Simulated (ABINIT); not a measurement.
**AlP (P6_3mc): G0W0 with ABINIT, start to end**

How does a plane-wave GW calculation on AlP (P6_3mc) run from the first input to the gap?

Method: LDA and many-body steps on it, plane waves, in ABINIT 10.8.3.

## (1) Starting point

The structure is hexagonal, space group P6_3mc (No. 186). Conventional cell: a = 3.863 Å, b = 3.863 Å, c = 6.341 Å, α = 90.00°, β = 90.00°, γ = 120.00°. Nearest to Al lie 4 P at 2.37 to 2.38 Å. Nearest to P lie 4 Al at 2.37 to 2.38 Å. Farther neighbours are not listed.

The cell and positions are those that the Materials Project relaxed with its own functionals (PBE, PBE+U or r2SCAN), kept fixed. This is not the form that AlP usually takes at ambient conditions.

## (2) Ground state

This step: ABINIT 10.8.3; DFT, LDA, plane waves, norm-conserving pseudopotentials.

The ground-state density comes first.

run.abi reads:

```
acell 3*1.0 Angstrom
rprim 
  3.863482788917 0.000000000021 0.000000000000
  -1.931741394477 3.345874242275 0.000000000000
  0.000000000000 0.000000000000 6.341443150000
ntypat 2
znucl 13 15
natom 4
typat 1 1 2 2
xred 
  0.333333333333 0.666666666667 0.000069000000
  0.666666666667 0.333333333333 0.500069000000
  0.333333333333 0.666666666667 0.374931000000
  0.666666666667 0.333333333333 0.874931000000
pp_dirpath "pseudos"
pseudos "Al.upf, P.upf"
ecut 18
ngkpt 6 6 4
nshiftk 1
shiftk 0 0 0
kptopt 1
chksymbreak 0
nband 14
occopt 1
tolvrs 1e-10
nstep 60
prtwf 0
optforces 0
optstress 0
indata_prefix "in"
outdata_prefix "out"
tmpdata_prefix "tmp"
```

The run is started by

```console
> OMP_NUM_THREADS=1 mpirun -n 4 abinit run.abi > log
```

Numbers of over 12 decimals in the logs are rounded to 6 here.

The program printed:

```text
.Version 10.8.3 of ABINIT. v10.8.2 released Aug 2026.

 Symmetries : space group P6_3 m c (#186); Bravais hP (primitive hexag.)
================================================================================
 Values of the parameters that define the memory need of the present run
     intxc =       0    ionmov =       0      iscf =       7    lmnmax =       6
     lnmax =       6     mgfft =      48  mpssoang =       3    mqgrid =    3001
     natom =       4  nloc_mem =       1    nspden =       1   nspinor =       1
    nsppol =       1      nsym =      12    n1xccc =    2501    ntypat =       2
    occopt =       1   xclevel =       1
-    mband =          14        mffmem =           1         mkmem =           6
       mpw =        2040          nfft =       43200          nkpt =          21
================================================================================
  Rough estimation (10% accuracy) of disk space for files :
================================================================================

--------------------------------------------------------------------------------
------------- Echo of variables that govern the present computation ------------
--------------------------------------------------------------------------------
 -outvars: echo values of preprocessed input variables --------
            acell      1.8897261259E+00  1.8897261259E+00  1.8897261259E+00 Bohr

      chksymbreak           0
             ecut      1.80000000E+01 Hartree
-          fftalg         312

              ixc       -1012
              kpt      0.00000000E+00  0.00000000E+00  0.00000000E+00
                       1.66666667E-01  0.00000000E+00  0.00000000E+00
                       3.33333333E-01  0.00000000E+00  0.00000000E+00
                       5.00000000E-01  0.00000000E+00  0.00000000E+00
                       1.66666667E-01  1.66666667E-01  0.00000000E+00
                       3.33333333E-01  1.66666667E-01  0.00000000E+00
                       3.33333333E-01  3.33333333E-01  0.00000000E+00
                       0.00000000E+00  0.00000000E+00  2.50000000E-01
                       1.66666667E-01  0.00000000E+00  2.50000000E-01
   [... 10 further rows ...]
                       3.33333333E-01  1.66666667E-01  5.00000000E-01
                       3.33333333E-01  3.33333333E-01  5.00000000E-01
         kptrlatt        6    0    0      0    6    0      0    0    4
          kptrlen      4.38055462E+01
P           mkmem           6
            natom           4
            nband          14
            ngfft          30      30      48
             nkpt          21
            nstep          60
             nsym          12
           ntypat           2
              occ      2.000000  2.000000  2.000000  2.000000  2.000000  2.000000
                       2.000000  2.000000  0.000000  0.000000  0.000000  0.000000
                       0.000000  0.000000
        optforces           0
        optstress           0
            prtwf           0
            rprim      3.8634827889E+00  2.1000000000E-11  0.0000000000E+00
[...]
spgroup         186

           tolvrs      1.00000000E-10

             xred      3.3333333333E-01  6.6666666667E-01  6.9000000000E-05
[...]
znucl       13.00000   15.00000

================================================================================

 chkinp: Checking input parameters for consistency.

================================================================================
== DATASET  1 ==================================================================
-   mpi_nproc: 4, omp_nthreads: 1 (-1 if OMP is not activated)

--- !DatasetInfo
iteration_state: {dtset: 1, }
dimensions: {natom: 4, nkpt: 21, mband: 14, nsppol: 1, nspinor: 1, nspden: 1, mpw: 2040, }
cutoff_energies: {ecut:  18.0, pawecutdg:  -1.0, }
electrons: {nelect:   1.60000000E+01, charge:   0.00000000E+00, occopt:   1.00000000E+00, tsmear:   1.00000000E-02, }

 Real(R)+Recip(G) space primitive vectors, cartesian coordinates (Bohr,Bohr^-1):
 R(1)=  7.3009244  0.0000000  0.0000000  G(1)=  0.1369690  0.0790791  0.0000000
 R(2)= -3.6504622  6.3227860  0.0000000  G(2)=  0.0000000  0.1581581  0.0000000
 R(3)=  0.0000000  0.0000000 11.9835908  G(3)=  0.0000000  0.0000000  0.0834474
 Unit cell volume ucvol=  5.5318870E+02 bohr^3
 Angles (23,13,12)=  9.00000000E+01  9.00000000E+01  1.20000000E+02 degrees

 getcut: wavevector=  0.0000  0.0000  0.0000  ngfft=  30  30  48
         ecut(hartree)=     18.000   => boxcut(ratio)=   2.09726

--- Pseudopotential description ------------------------------------------------
- Al Generated using ONCVPSP code by D. R. Hamann
- 13.00000   3.00000  180309                  znucl, zion, pspdat
12 -1012 2 -1 1854                            pspcod,pspxc,lmax,lloc,mmax
     nproj     2     2     2
  pspatm : epsatm=    0.57439143
         --- l  ekb(1:nproj) -->
[...]
pspatm: atomic psp has been read  and splines computed

- P Generated using ONCVPSP code by D. R. Hamann
- 15.00000   5.00000  180309                  znucl, zion, pspdat
12 -1012 2 -1 1298                            pspcod,pspxc,lmax,lloc,mmax
     nproj     2     2     2
  pspatm : epsatm=    7.03163270
         --- l  ekb(1:nproj) -->
[...]
pspatm: atomic psp has been read  and splines computed

   2.43392772E+02                                ecore*ucvol(ha*bohr**3)
--------------------------------------------------------------------------------

_setup2: Arith. and geom. avg. npw (full set) are    2017.549    2017.524

================================================================================

--- !BeginCycle
iteration_state: {dtset: 1, }
solver: {iscf: 7, nstep: 60, nline: 4, wfoptalg: 0, }
tolerances: {tolvrs: 1.00E-10, }

     iter   Etot(hartree)      deltaE(h)  residm     vres2
 ETOT  1  -18.689663703246    -1.869E+01 3.163E-02 6.203E+01
 ETOT  2  -18.721524742044    -3.186E-02 3.513E-03 3.530E+00
 ETOT  3  -18.723003949257    -1.479E-03 1.949E-03 7.741E-02
 ETOT  4  -18.723018159561    -1.421E-05 1.001E-03 2.440E-03
 ETOT  5  -18.723018478810    -3.192E-07 3.430E-04 1.858E-05
 ETOT  6  -18.723018482142    -3.331E-09 2.347E-04 7.434E-07
 ETOT  7  -18.723018482305    -1.635E-10 1.176E-04 2.797E-08
 ETOT  8  -18.723018482310    -5.056E-12 7.467E-05 2.877E-10
 ETOT  9  -18.723018482310    -1.208E-13 5.698E-05 5.407E-12

 At SCF step    9       vres2   =  5.41E-12 < tolvrs=  1.00E-10 =>converged.

--- !ResultsGS
iteration_state: {dtset: 1, }
comment   : Summary of ground state results
lattice_vectors:
- [  7.3009244,   0.0000000,   0.0000000, ]
- [ -3.6504622,   6.3227860,   0.0000000, ]
- [  0.0000000,   0.0000000,  11.9835908, ]
lattice_lengths: [   7.30092,    7.30092,   11.98359, ]
lattice_angles: [ 90.000,  90.000, 120.000, ] # degrees, (23, 13, 12)
lattice_volume:   5.5318870E+02
convergence: {deltae: -1.208E-13, res2:  5.407E-12, residm:  5.698E-05, diffor:  0.000E+00, }
etotal    :  -1.87230185E+01
entropy   :   0.00000000E+00
fermie    :   1.51598032E-01
cartesian_stress_tensor: null
pressure_GPa: null
xred      :
- [  3.3333E-01,   6.6667E-01,   6.9000E-05, Al]
- [  6.6667E-01,   3.3333E-01,   5.0007E-01, Al]
- [  3.3333E-01,   6.6667E-01,   3.7493E-01,  P]
- [  6.6667E-01,   3.3333E-01,   8.7493E-01,  P]
cartesian_forces: null
force_length_stats: {min: null, max: null, mean: null, }

 Integrated electronic density in atomic spheres:
 ------------------------------------------------
 Atom  Sphere_radius  Integrated_density
[...]
4        2.00000          2.86935543
================================================================================

 ----iterations are completed or convergence reached----

 Mean square residual over all n,k,spin=   56.690E-08; max=  56.981E-06
 reduced coordinates (array xred) for    4 atoms
       0.333333333333      0.666666666667      0.000069000000
       0.666666666667      0.333333333333      0.500069000000
       0.333333333333      0.666666666667      0.374931000000
       0.666666666667      0.333333333333      0.874931000000
 rms dE/dt=  0.0000E+00; max dE/dt=  0.0000E+00; dE/dt below (all hartree)
    1       0.000000000000      0.000000000000      0.000000000000
    2       0.000000000000      0.000000000000      0.000000000000
    3       0.000000000000      0.000000000000      0.000000000000
    4       0.000000000000      0.000000000000      0.000000000000

 cartesian coordinates (angstrom) at end:
    1     -1.233e-11     2.230583     0.00043756
    2      1.931741     1.115291     3.171159
    3     -1.233e-11     2.230583     2.377604
    4      1.931741     1.115291     5.548325
 length scales=  1.889726125908  1.889726125908  1.889726125908 bohr
              =  1.000000000000  1.000000000000  1.000000000000 angstroms
 prteigrs : about to open file out_EIG
 Fermi (or HOMO) energy (hartree) =   0.15160   Average Vxc (hartree)=  -0.33886
 Eigenvalues (hartree) for nkpt=  21  k points:
 kpt#   1, nband= 14, wtk=  0.00694, kpt=  0.0000  0.0000  0.0000 (reduced coord)
  -0.27416   -0.21250   -0.05647    0.11733    0.11733    0.14737    0.15160    0.15160
   0.23453    0.26361    0.30418    0.30418    0.32185    0.36178
 prteigrs : prtvol=0 or 1, do not print more k-points.

--- !EnergyTerms
iteration_state     : {dtset: 1, }
comment             : Components of total free energy in Hartree
kinetic             :  6.78105737474038E+00
hartree             :  1.86523138593988E+00
xc                  : -6.33473146079858E+00
Ewald energy        : -1.73758656400517E+01
psp_core            :  4.39981459546920E-01
local_psp           : -7.09670090191855E+00
non_local_psp       :  2.99800930023131E+00
total_energy        : -1.87230184823103E+01
total_energy_eV     : -5.09479287612787E+02
band_energy         : -2.48497237169410E-01

== END DATASET(S) ==============================================================
================================================================================

 -outvars: echo values of variables after computation  --------
           etotal     -1.8723018482E+01
            nband          14
             nkpt          21
          spgroup         186
 [... the other variables as echoed above ...]

 Calculation completed.
```

It took 6 s on 4 MPI ranks of Arm Neoverse V2, shared host; peak memory 0.26 GiB; 24 s of CPU time.

This step gave:

* total energy: -509.4793 eV
* gap: 1.808 eV
* k of the valence top: 0, 0, 0
* k of the conduction bottom: 0.5, 0, 0
* least direct gap: 2.257 eV

The gap is indirect, with the least direct gap 0.45 eV higher.

(Part 1 of 3 ends here.)

[Paths, hosts, dates, memory and timing lines, banners, echoed tables and standing remarks are left out of the program output.]

[Logs are printed without paths, hosts, clocks, repeated set-up lines and the standing remarks that a program may print on its own settings, such as how far it seeks lower states.]

[Runs of the session that timed out or met a known fault of the program may be left out.]

[Hosts, paths, dates, database ids (printed as entryN), source tags and the programs' standing remarks are cut or masked in the printed files.]

[G0W0 gaps are taken among the corrected bands and points alone; a level outside them can change the order at an edge.]

[Where the unnamed code stands beside ABINIT at settings called matched, ABINIT's density can come from a denser mesh and the files from another edition; pairs whose starting gaps differed by over 0.03 eV were left out, so agreement reads better than it is.]
